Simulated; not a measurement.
# The substitutional impurity Cu_Mg in MgF2 (P4_2/mnm) at charge 0, part 2 of 2

How does the lattice of MgF2 (P4_2/mnm) respond to Cu_Mg at charge 0, and which states lie at the filling edge? The model is a cell of 72 host atoms with 1 Mg taken out and 1 Cu put in.

Plane-wave PAW DFT, PBEsol; relaxation and single points of a defect supercell.

So far: Set-up; Relaxing the atoms, PBEsol.

### 3. Single point

Level of this step: plane-wave PAW DFT, PBEsol; single point of a neutral defect supercell on the structure relaxed with PBEsol; PAW set soft_1.

Defect states can disperse in a cell of this size, so the energy is taken again at a 2×2×2 shifted mesh, on the relaxed structure. This run also reports how far each state near the gap is spread, and the spin density at the nuclei.

The sampling is now a 2×2×2 shifted mesh.

q0_M1.point/input.yaml reads:

```yaml
crystal:
  checkpoint: "../q0_M1.relax_smeared.run"
  host: checkpoint
basis:
  ecutwfc: 420
  xc_grid: 2
hamiltonian:
  xc: pbesol
  pseudopotentials: { kind: paw, paw: { folder: soft_1 }, xc_functional: pbe }
kpoints:
  mp_grid: { grid: [2, 2, 2], shift: [0.5, 0.5, 0.5] }
magnetization:
  spin_polarized: true
  initial_magnetization: 1
  spin_locking: { lock_magnetization: hard }
scf:
  occupations: { method: fermi_dirac, width: 0.01 }
  max_iter: 80
output:
  forces: true
  eigenvalues: true
  charged_corrections:
    epsilon: [2.03, 2.03, 2.06]
    static_epsilon: [5.73, 5.73, 4.84]
    defect_position: [0.5, 0.5, 0.666667]
  eigenstates: { localisation: true }
  populations: true
  efg: {}
checkpoint:
  read: "../q0_M1.relax_smeared.run"
  write: "../q0_M1.point.run"
  compress: false
  write_wavefunctions: false
  write_every: 100000
```

The run is started by

```bash
dft run input.yaml --threads 4 --pin off --max-ram 15073MiB --backend cpu --events-out ev --progress --plain --runs-dir out
```

Numbers of over 12 decimals in the logs are rounded to 6 here.

Output:

```text
[...]
crystal.checkpoint: the structure is that of <dir>, a `relax` run, at its step 5: its result, under pbesol at a charge of 0 e; 72 atoms read, 1 with a starting moment; crystal.structure_sha256 for this input is
[...]
Crystal: 72 atoms, lattice volume = 791.292 Å³
Basis set: ecut = 420 eV, 15483 PW (Γ), exchange–correlation on 128×128×128 points (8 copies of the dense FFT grid, shifted against one another)
Bands: 365, of which v1, the nominal top of the filled ones, is band 293 counted from 1 (292 counted from 0)
Symmetry: 1 space group operations
[...]
k-points: 4 of 8 (time reversal used)
[...]
Stability of the state it starts from, as read at its close in the collinear treatment: not read negative (Ritz values of 1 − χ₀K, real part plus size of imaginary part, from 1.0 to 1.1, by its mixing steps under no symmetry); [...]
Starting moments: Σ|m| = 1 μB on 1 of 72 sites; this step starts from the density that it was given
[...]
iter 1 solved again at ethr=9.55e-9 eV; its pass at ethr=3.10e-3 eV (dr2=5.59e-5 eV) is discarded
[...]
SCF iter   4: F=-89101.000424 eV  HF=-89101.000424 eV  |F-HF|=4.90e-9  |Δ(HF+E_count)|=   4.63e-7  Δρ=1.14e-6 (↑5.35e-7 ↓1.14e-6)  dr2=8.74e-9  dr2_m=1.91e-9  M=1.000 μB ∫|m|=1.085 μB  ethr=1.71e-11  ⟨swp⟩=4.1  Hψ=8963  notcnv=0
SCF 1 converged in 4 iterations: F = -89101.000424 eV  dr2 = 8.74e-9
[...]
SCF converged after 4 iterations
Magnetization: 1.0000 μB (293.0000 up, 292.0000 down)
Absolute magnetization: 1.0685 μB (∫|ρ↑−ρ↓|, with the PAW one-centre terms)
[...]
Per-site moments (μB) at R_I (Å): [(-1.6110529414649296e-6, 0.820931), (3.824828735227453e-7, 0.821160), (2.3632161688297632e-5, 0.821449), [... 69 left out ...]
Free energy (F): -89101.000424 eV
[...]
Internal energy: -89101.000350 eV  (E = F + TS)
E sigma→0 (E₀):  -89101.000387 eV
Entropy (-TS):   -0.000074 eV (-0.001 meV/atom)
Fermi energy:    4.780034 (↑ 6.929397, ↓ 4.780034) eV
[...]
--- Forces (eV/Å), atoms counted from 1 ---
  atom   1  Mg     0.00008382    -0.00005382    -0.00014238
  atom   2  Mg    -0.00060359     0.00027794     0.00146195
  [... 12 atoms left out ...]
  atom  15  F      0.00356090     0.00370642    -0.00015904
  [... 12 atoms left out ...]
  atom  28  F     -0.00129665     0.00188881    -0.00479239
  [... 5 atoms left out ...]
  atom  34  F      0.00198698    -0.00166381    -0.00340579
  [... 13 atoms left out ...]
  atom  48  F     -0.00215331     0.00192950     0.00360813
  [... 2 atoms left out ...]
  atom  51  F      0.00025867     0.00216212    -0.00063542
  [... 2 atoms left out ...]
  atom  54  F      0.00134279    -0.00152679     0.00413180
  [... 1 atom left out ...]
  atom  56  Mg     0.00314019    -0.00283420    -0.00163832
  [... 5 atoms left out ...]
  atom  62  Mg    -0.00310135     0.00289896     0.00234555
  [... 5 atoms left out ...]
  atom  68  Cu     0.00038511    -0.00045929     0.00024503
  [... 2 atoms left out ...]
  atom  71  F     -0.00374285    -0.00411019    -0.00010092
  [... 1 atom left out ...]
  max |Σ_I F_I| component: 7.07e-7 eV/Å
--- PAW observables at the nuclei: V_zz in 10²¹ V/m², potentials from the cell's mean, atoms counted from 1 ---
  [... 28 lines on atoms farther from the defect left out ...]
  atom  15  F  V_zz =    +9.334890   η = 0.7237   by run symmetry: allowed
            electrostatic potential = -735.129789 V   contact ρ = 3115.395104 e/Å³   contact ρ_s (e/Å³): all electrons +0.371957, valence +0.502254
  [... 24 lines on atoms farther from the defect left out ...]
  atom  28  F  V_zz =    -5.092394   η = 0.4384   by run symmetry: allowed
[...]
atom  34  F  V_zz =    +7.865653   η = 0.9921   by run symmetry: allowed
[...]
atom  48  F  V_zz =    +7.865226   η = 0.9922   by run symmetry: allowed
[...]
atom  51  F  V_zz =    -5.024175   η = 0.3446   by run symmetry: allowed
[...]
atom  54  F  V_zz =    -5.091632   η = 0.4389   by run symmetry: allowed
[...]
atom  56  Mg V_zz =    +0.656203   η = 0.9644   by run symmetry: allowed
[...]
atom  62  Mg V_zz =    +0.656559   η = 0.9633   by run symmetry: allowed
[...]
atom  68  Cu V_zz =   -26.403920   η = 0.2046   by run symmetry: allowed
[...]
atom  71  F  V_zz =    +9.334924   η = 0.7237   by run symmetry: allowed
[...]
--- Band table (eV; the first three rows and the last of 8) ---
[...]
[... further k-points left out ...]
--- Löwdin populations: 72 sites ---
  site symbol       q [e]    m [muB]
     0     Mg      8.3443    -0.0000
     1     Mg      8.3440    -0.0000
  [... 12 atoms left out ...]
    14      F      7.6929     0.0738
  [... 12 atoms left out ...]
    27      F      7.7643    -0.0002
  [... 5 atoms left out ...]
    33      F      7.6983     0.0690
  [... 13 atoms left out ...]
    47      F      7.6983     0.0690
  [... 2 atoms left out ...]
    50      F      7.7764    -0.0000
  [... 2 atoms left out ...]
    53      F      7.7643    -0.0002
  [... 1 atom left out ...]
    55     Mg      8.3454    -0.0001
  [... 5 atoms left out ...]
    61     Mg      8.3454    -0.0001
  [... 5 atoms left out ...]
    67     Cu     17.6587     0.6979
  [... 2 atoms left out ...]
    70      F      7.6929     0.0737
  [... 1 atom left out ...]
  spilling = 0.004296 (of n_electrons = 585.000000)
```

The job ended after 3.1 min (4 threads of Arm Neoverse V1, shared host; peak memory 5.4 GiB).

In the SCF lines HF is the Harris–Foulkes energy and dr2 the Hartree energy of the density residual, in eV; the loop may stop once dr2 is under the threshold and the program's other checks hold. Hψ counts applications of the Hamiltonian.

Under PBEsol at a 2×2×2 shifted mesh the largest force component on this structure is 0.00 eV/Å.

States next to the filling edge at the first k-point, on the run's own zero (eigenstates.tsv). The participation number counts the atoms that a state is spread over, of 72; bands count from 0.

```
spin  band  energy (eV)  occupation  participation  largest share on  share
down   286        2.080        1.00           10.1               F54   0.20
down   287        2.208        1.00           35.6               F54   0.07
down   288        3.088        1.00            1.6              Cu68   0.79
down   289        3.555        1.00            1.2              Cu68   0.90
down   290        3.591        1.00            1.4              Cu68   0.85
down   291        4.702        1.00            1.7              Cu68   0.77
down   292        4.858        0.00            1.8              Cu68   0.73
down   293        9.674        0.00           64.8              Cu68   0.04
down   294       10.765        0.00           38.7              Cu68   0.09
down   295       10.993        0.00           56.4               F21   0.03
down   296       11.064        0.00           61.0                F3   0.03
  up   287        2.203        1.00           37.5               F54   0.07
  up   288        2.720        1.00            1.8              Cu68   0.73
  up   289        3.028        1.00            1.3              Cu68   0.88
  up   290        3.111        1.00            1.5              Cu68   0.80
  up   291        3.286        1.00            2.7              Cu68   0.58
  up   292        4.200        1.00            1.9              Cu68   0.72
  up   293        9.661        0.00           63.1              Cu68   0.05
  up   294       10.736        0.00           36.6              Cu68   0.10
  up   295       10.991        0.00           56.4               F21   0.03
  up   296       11.061        0.00           60.6                F3   0.03
  up   297       11.797        0.00           43.8              Cu68   0.07
```

Under PBEsol at the first k-point of a 2×2×2 shifted mesh, the highest filled state is spin down, spread over 2 of 72 atoms, and the lowest empty one, 0.16 eV above it, is spin down, spread over 2 of 72 atoms.

Valence electrons by atom (Löwdin), nearest atoms first, with the excess over far atoms of the same element, which can also hold differences between inequivalent host sites (the log counts sites from 0):

```
atom  distance from the centre (Å)  electrons  excess
Cu68                          0.01     17.659       -
 F71                          1.94      7.693  -0.083
 F15                          1.95      7.693  -0.083
 F48                          1.97      7.698  -0.078
 F34                          1.97      7.698  -0.078
 F54                          2.16      7.764  -0.012
 F28                          2.16      7.764  -0.012
Mg62                          3.07      8.345   0.001
```

The largest moments in the atoms' spheres: Cu68 0.74, F15 0.06, F71 0.06, F34 0.06, F48 0.06, F17 0.00 μB.

Isotropic hyperfine couplings from the contact spin densities (Fermi contact term with core polarisation, no dipolar part), the largest:

```
atom  isotope  distance from the centre (Å)  contact spin density (e/Å³)  A (MHz)
Cu68     63Cu                          0.01                        -1.46   -257.1
 F15      19F                          1.95                        0.372    231.9
 F71      19F                          1.94                        0.372    231.9
 F34      19F                          1.97                        0.288    179.5
 F48      19F                          1.97                        0.288    179.4
 F54      19F                          2.16                      -0.0236    -14.7
 F28      19F                          2.16                      -0.0236    -14.7
 F17      19F                          4.55                       0.0124      7.7
 F69      19F                          4.54                       0.0124      7.7
 F21      19F                          4.65                      0.00282      1.8
```

From the caveats of place-levels on the PBEsol run of this state at a 2×2×2 shifted mesh, each cut to its opening words:

- charge 0 (1 μB): flagged: stability check not made

### 4. Summary of results

| Property | Result |
| --- | --- |
| charge | 0 |
| total moment | 1.00 μB, locked in the input |
| energy gained in the first finished relaxation of this state as set up | 0.81 eV, from the randomly displaced start |
| largest displacement from the ideal sites | 0.16 Å |
| neighbours of Cu68 | F 1.95, F 1.95, F 1.97, F 1.97, F 2.16, F 2.16 Å |
| move of Cu68 off its site | 0.00 Å |
| highest filled state at the first k-point | spin down, spread over 2 of 72 atoms |
| lowest empty state at the first k-point | 0.16 eV above it, spin down, spread over 2 of 72 atoms |
| largest moment in an atom's sphere | 0.74 μB on Cu68 |
| largest contact hyperfine coupling | -257 MHz (63Cu, Cu68) |

At charge 0 the cell relaxes by 0.81 eV from its start (a figure that depends in part on that start) in its first finished relaxation; after the last one (PBEsol) atoms stand up to 0.16 Å from the ideal sites; at the first k-point the highest filled state is spread over 2 of 72 atoms and the lowest empty one lies 0.16 eV above it. place-levels (PBEsol) holds charge 0 at 1 μB, and puts (+1/0) at 1.16 eV and (0/−1) at 4.50 eV above the valence top, with a gap of 6.89 eV. The energy fell by 0.809 eV from the randomly displaced start; against the sites as typed, F28 ends farthest off, by 0.16 Å, once the mean shift is taken out. Fixed occupations did not converge here, and a width of 0.01 eV did. Limits: PBEsol makes the gap too small and tends to spread out bound carriers.

[Logs are printed without paths, hosts, clocks, repeated set-up lines and the standing remarks that a program may print on its own settings, such as how far it seeks lower states.]

[Hosts, paths, dates, database ids (printed as entryN), source tags and the programs' standing remarks are cut or masked in the printed files.]

[A defect's name tells the site on which it was built; relaxed atoms can leave that site.]

[For some hosts the program warned that the k-mesh of the response run may be too coarse for force constants and the static dielectric constant; such warnings are not shown here.]
